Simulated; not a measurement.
# Preparing MgV2O6 (C2/m) as a host crystal, part 2 of 2

Before any defect goes in: MgV2O6 (C2/m) at rest, and how it screens a charge.

Plane-wave PAW DFT, PBEsol; relaxation of the host's cell and atoms (the session's first sound run).

So far: The structure; Host cell relaxation.

## (2) Host cell relaxation (continued)

Relaxation path (22 of 36):

```csv
step,energy less that of the first step (eV),largest force component (eV/Å),pressure (GPa),volume (Å³)
1,0.0000,1.2207,-8.74,117.03
3,-0.2076,0.0494,0.29,110.91
4,-0.2100,0.0324,0.03,110.77
6,-0.2140,0.0342,-0.08,110.56
8,-0.2064,0.1024,0.05,113.94
9,-0.2033,0.0648,-0.03,115.30
11,-0.2054,0.0251,0.01,115.02
13,-0.2051,0.0096,-0.02,115.13
14,-0.2050,0.0039,0.01,115.17
16,-0.2033,0.1152,-0.22,116.07
18,-0.2040,0.0132,-0.02,116.40
19,-0.2037,0.0105,-0.04,116.48
21,-0.2121,0.0023,0.12,116.46
23,-0.2095,0.0366,-0.09,117.49
24,-0.2089,0.0131,-0.03,117.66
26,-0.2092,0.0031,0.00,117.61
28,-0.2141,0.0290,0.08,118.03
29,-0.2138,0.0338,-0.10,118.13
31,-0.2139,0.0014,0.00,118.11
33,-0.2159,0.0079,0.04,118.23
34,-0.2154,0.0172,-0.02,118.35
36*,-0.2166,0.0019,0.00,118.34
```

Relaxation steps marked * repeat the geometry before them on a plane-wave basis chosen anew for their cell, so energy and pressure can jump there. Other such steps can lie between the rows shown. The log counts 5 steps on a newly chosen plane-wave basis, not all of them marked here; energy and pressure can jump at such steps. Relaxation step 10 was tried and not accepted.

Forces are held to the 4 operations that the run works with; a distortion that breaks them can't arise in this run.

```csv
cell as run,before,after,change
a (Å),5.194,5.231,+0.7 %
b (Å),5.194,5.231,+0.7 %
c (Å),7.055,6.990,-0.9 %
α (°),105.13,97.93,-6.9 %
β (°),105.13,97.93,-6.9 %
γ (°),39.80,38.71,-2.7 %
volume (Å³/atom),13.00,13.15,+1.1 %
```

The atoms that moved most (Å, as changes of fractional coordinates times the final cell):

```csv
atom,dx,dy,dz,length
O4,-0.596,0.000,-0.206,0.631
O5,0.596,0.000,0.206,0.631
O6,0.319,0.000,0.155,0.355
O8,-0.319,0.000,-0.155,0.355
V3,0.313,0.000,0.114,0.333
V2,-0.313,0.000,-0.114,0.333
O7,-0.182,0.000,0.004,0.182
O9,0.182,0.000,-0.004,0.182
```

Numbers from this step:

```yaml
pressure: 0.004859 GPa
```

The relaxation ends with a largest force component of 0.0019 eV/Å and a pressure of 0.00 GPa.

## (3) Dielectric tensors of the host

The response to a uniform electric field gives the electronic dielectric tensor.

This step: plane-wave PAW DFPT, PBEsol; dielectric tensors, Born charges and zone-centre modes of the host.

File eps/input.yaml:

```yaml
crystal:
  lattice:
    - [4.9236547187, -1.7337916405, 0.3425942536]
    - [4.9236547187, 1.7337916405, 0.3425942536]
    - [-1.4990678489, 0.0, 6.8271739587]
  atoms:
    - { symbol: Mg, position: [0.0, 0.0, 0.5] }
    - { symbol: V, position: [0.7448357697, 0.7448357697, 0.8101321696] }
    - { symbol: V, position: [0.2551642303, 0.2551642303, 0.1898678304] }
    - { symbol: O, position: [0.2227895882, 0.2227895882, 0.893615009] }
    - { symbol: O, position: [0.7772104118, 0.7772104118, 0.106384991] }
    - { symbol: O, position: [0.1115220624, 0.1115220624, 0.2786898047] }
    - { symbol: O, position: [0.6150692746, 0.6150692746, 0.6255953702] }
    - { symbol: O, position: [0.8884779376, 0.8884779376, 0.7213101953] }
    - { symbol: O, position: [0.3849307254, 0.3849307254, 0.3744046298] }
basis:
  ecutwfc: 420
hamiltonian:
  xc: pbesol
kpoints:
  mp_grid: { grid: [7, 7, 4] }
scf:
  occupations: { method: fixed }
  max_iter: 100
phonons:
  method: dfpt
  dielectric: true
  rigid_motions: translations
```

Command:

```sh
$ dft run input.yaml --threads 2 --pin off --max-ram 3768MiB --backend cpu --events-out ev --progress --plain --runs-dir out
```

Numbers of over 12 decimals in the logs are rounded to 6 here.

Output:

```text
[...]
Crystal: 9 atoms, lattice volume = 118.342 Å³
Basis set: ecut = 420 eV, 2311 PW (Γ), exchange–correlation on 72×72×96 points (8 copies of the dense FFT grid, shifted against one another)
Bands: 45, of which v1, the nominal top of the filled ones, is band 36 counted from 1 (35 counted from 0)
Symmetry: 4 space group operations
k-points: 99 of 196 (irreducible under 1 space group operation, time reversal used)
[...]
SCF iter   1: F=—  HF=-11054.838269 eV  |F-HF|=—  |Δ(HF+E_count)|=         —  Δρ=1.56e-2  dr2=2.62e-1  ethr=1.77e-3  ⟨swp⟩=4.7  Hψ=15595  notcnv=0  defer=471
[...]
SCF iter  13: F=-11054.792659 eV  HF=-11054.792659 eV  |F-HF|=1.64e-11  |Δ(HF+E_count)|=  4.18e-11  Δρ=2.18e-7  dr2=6.70e-11  ethr=1.00e-12  ⟨swp⟩=11.0  Hψ=26081  notcnv=0
SCF 1 converged in 13 iterations: F = -11054.792659 eV  dr2 = 6.70e-11
[...]
NSCF: frozen V_eff on 9 k-points
DFPT response loops at Γ: preconditioner auto → none (the input reference at scf.mixing.eps_inf says where Resta's filter doesn't serve); β = 0.50; Broyden in place of MSR1
── the response to a field inside a basis, on 8×8×4 k-points: an SCF that follows is theirs, and a resumed run solves both again ──
Bands: 37, of which v1, the nominal top of the filled ones, is band 36 counted from 1 (35 counted from 0)
k-points: 72 of 256
[...]
Eigensolver: Dense (72 Hₖ)
SCF iter   1: F=—  HF=-11054.707895 eV  |F-HF|=—  |Δ(HF+E_count)|=         —  Δρ=3.89e-4  dr2=4.11e-5  ethr=1.00e-1
[...]
SCF iter   6: F=-11054.707942 eV  HF=-11054.707942 eV  |F-HF|=2.83e-8  |Δ(HF+E_count)|=   1.23e-8  Δρ=5.67e-6  dr2=5.43e-8  ethr=6.36e-10
SCF 1 converged in 6 iterations: F = -11054.707942 eV  dr2 = 5.43e-8
[...]
SCF converged after 13 iterations
Free energy (F): -11054.792659 eV
[...]
Internal energy: -11054.792659 eV  (E = F + TS)
E sigma→0 (E₀):  -11054.792659 eV
Fermi energy:    4.069214 eV
[...]
--- Band table (eV; the first three rows and the last of 99) ---
[...]
[... further k-points left out ...]
--- Phonons (Γ-DFPT): 15 representative perturbations + reference, on 99 of 196 k-points (Σ response iterations 58) ---
  k mesh reduced under 1 symmetry operation, with k and −k counted as one. Each operation leaves every solved perturbation unchanged. A smaller set is not considered because the run solves the response to a homogeneous field
  ASR residual: 1.895e-4 → 0.000e0 eV/Å²; symmetrization residual: 8.509e-6 eV/Å²
  ASR residual per site (eV/Å²): 3.06e-5 7.33e-5 7.33e-5 1.89e-4 1.89e-4 5.19e-5 1.19e-4 5.19e-5 1.19e-4
  Γ frequencies (cm⁻¹): 0.00 0.00 0.00 93.17 151.84 162.50 172.18 173.28 212.51 248.54 250.89 262.01 283.40 284.44 314.57 317.14 375.44 409.33 425.21 527.76 559.69 573.94 768.03 827.85 864.49 971.34 1000.53
  ε∞ (high-frequency dielectric tensor):
        3.480591     0.000000     0.094269
        0.000000     4.839461     0.000000
        0.094269     0.000000     3.993996
  ε⁰ (static dielectric tensor: ions relaxed, cell fixed):
        8.330354     0.000000     2.988407
        0.000000    16.285674     0.000000
        2.988407     0.000000    10.770008
  ε⁰ − ε∞ (ionic part):
        4.849763     0.000000     2.894137
        0.000000    11.446213    -0.000000
        2.894137    -0.000000     6.776012
  softest optical mode at Γ: 93.17 cm⁻¹; the repairs (sum rule, projections) moved no ω² at Γ by more than (2.68 cm⁻¹)²
  Born effective charges Z* (e; rows j = field, columns β = displacement):
    site 0:
         3.18578   -0.00000   -0.29083
         0.00000    2.20102    0.00000
         0.49468    0.00000    3.10656
    site 1:
         2.96990    0.00000    0.39467
         0.00000    5.89359    0.00000
         0.18970    0.00000    3.56309
    site 2:
         2.96990    0.00000    0.39467
         0.00000    5.89359    0.00000
         0.18970    0.00000    3.56309
    site 3:
        -0.36888    0.00000    0.10308
         0.00000   -4.83886   -0.00000
         0.25369   -0.00000   -1.76251
    site 4:
        -0.36888    0.00000    0.10308
         0.00000   -4.83886   -0.00000
         0.25369   -0.00000   -1.76251
    site 5:
        -2.44366    0.00000    0.75099
         0.00000   -0.75229   -0.00000
         0.72744   -0.00000   -0.96919
    site 6:
        -1.75025   -0.00000   -1.10332
        -0.00000   -1.40296   -0.00000
        -1.41817   -0.00000   -2.38467
    site 7:
        -2.44366    0.00000    0.75099
         0.00000   -0.75229   -0.00000
         0.72744   -0.00000   -0.96919
    site 8:
        -1.75025   -0.00000   -1.10332
        -0.00000   -1.40296   -0.00000
        -1.41817   -0.00000   -2.38467
  Z* charge neutrality: 1.530e-2 e pre-enforcement
  solved inside a basis spanned on kpoints, on 8×8×4 k-points, its susceptibility summed on 10×10×6: ε∞ is read to err by 1.8e-2, Z* by 2.4e-2 e (field_mesh: kpoints solves on kpoints); Z* is corrected for what the basis lacks
  optical modes at Γ without the LO–TO term, one row a degenerate level:
      ω (cm⁻¹)  modes    IR ((D/Å)²/amu)
         93.17      1             0.0000
        151.84      1             0.0000
        162.50      1             0.4358
        172.18      1             0.9867
        173.28      1             0.0000
        212.51      1            18.8153
        248.54      1             0.0000
        250.89      1             0.0000
        262.01      1            11.3725
        283.40      1             0.0000
        284.44      1            14.9016
        314.57      1             2.3172
        317.14      1             0.0000
        375.44      1             2.6065
        409.33      1             7.1802
        425.21      1             0.0000
        527.76      1             0.0000
        559.69      1            84.1872
        573.94      1             8.7419
        768.03      1             0.0000
        827.85      1            36.6071
        864.49      1             0.0000
        971.34      1            28.7122
       1000.53      1             0.0000
  optical modes at Γ + LO–TO along q̂ = [1.0000, 0.0000, 0.0000]:
      ω (cm⁻¹)  modes    IR ((D/Å)²/amu)
         93.17      1             0.0000
        151.84      1             0.0000
        162.50      1             0.4358
        173.28      1             0.0000
        173.82      1             1.4640
        248.54      1             0.0000
        250.89      1             0.0000
        262.01      1            11.3725
        264.29      1            15.6704
        283.40      1             0.0000
        284.44      1            14.9016
        317.14      1             0.0000
        322.06      1             0.8441
        379.85      1             0.6998
        425.21      1             0.0000
        437.71      1             7.6368
        527.76      1             0.0000
        559.69      1            84.1872
        573.96      1             8.6746
        768.03      1             0.0000
        852.73      1            34.5976
        864.49      1             0.0000
       1000.53      1             0.0000
       1048.99      1            36.3800
  optical modes at Γ + LO–TO along q̂ = [0.0000, 1.0000, 0.0000]:
      ω (cm⁻¹)  modes    IR ((D/Å)²/amu)
         93.17      1             0.0000
        151.84      1             0.0000
        163.71      1             0.0254
        172.18      1             0.9867
        173.28      1             0.0000
        212.51      1            18.8153
        248.54      1             0.0000
        250.89      1             0.0000
        270.45      1             0.0888
        283.40      1             0.0000
        314.57      1             2.3172
        317.14      1             0.0000
        338.70      1             3.5024
        375.44      1             2.6065
        409.33      1             7.1802
        425.21      1             0.0000
        527.76      1             0.0000
        573.94      1             8.7419
        768.03      1             0.0000
        827.85      1            36.6071
        829.19      1           107.2804
        864.49      1             0.0000
        971.34      1            28.7122
       1000.53      1             0.0000
  optical modes at Γ + LO–TO along q̂ = [0.0000, 0.0000, 1.0000]:
      ω (cm⁻¹)  modes    IR ((D/Å)²/amu)
         93.17      1             0.0000
        151.84      1             0.0000
        162.50      1             0.4358
        173.28      1             0.0000
        173.58      1             1.1249
        248.54      1             0.0000
        250.89      1             0.0000
        262.01      1            11.3725
        269.74      1            12.1158
        283.40      1             0.0000
        284.44      1            14.9016
        317.14      1             0.0000
        324.73      1             1.3281
        381.79      1             0.6779
        425.21      1             0.0000
        428.74      1             6.7156
        527.76      1             0.0000
        559.69      1            84.1872
        604.44      1             6.8747
        768.03      1             0.0000
        864.49      1             0.0000
        895.39      1            46.4882
        995.23      1            30.6419
       1000.53      1             0.0000
```

It took 13 min on 2 threads of Arm Neoverse V1, shared host; peak memory 2.3 GiB.

Reading the cycles: dr2 is the Hartree energy of the density residual (eV), the measure of convergence; HF is the Harris–Foulkes estimate of the energy, which meets the free energy F at convergence.

Electronic dielectric tensor:

```
3.48 0.00 0.09
0.00 4.84 0.00
0.09 0.00 3.99
```

Static dielectric tensor:

```
 8.33  0.00  2.99
 0.00 16.29  0.00
 2.99  0.00 10.77
```

The principal values of the electronic dielectric tensor are 3.46, 4.01 and 4.84. The principal values of the static dielectric tensor are 6.32, 12.78 and 16.29.

## (4) What came out

```yaml
primitive_cell_vectors_lengths: 5.231, 5.231, 6.990 Å
electronic_dielectric_constant: principal values (3.46, 4.01, 4.84)
static_dielectric_constant: principal values (6.32, 12.78, 16.29)
gap_on_the_k_mesh_of_the_response_run_pbesol: 2.56 eV
```

In words: From the first step to the last the energy fell by 0.217 eV, across changes of basis, and the largest move was 0.63 Å (O4 and 1 other atom alike). The k-mesh can miss the band edges, so this gap is an upper bound at this level. All at zero temperature.

[Logs are printed without paths, hosts, clocks, repeated set-up lines and the standing remarks that a program may print on its own settings, such as how far it seeks lower states.]

[Hosts, paths, dates, database ids (printed as entryN), source tags and the programs' standing remarks are cut or masked in the printed files.]

[Runs of the host that timed out are not shown.]

[For some hosts the program warned that the k-mesh of the response run may be too coarse for force constants and the static dielectric constant; such warnings are not always shown.]
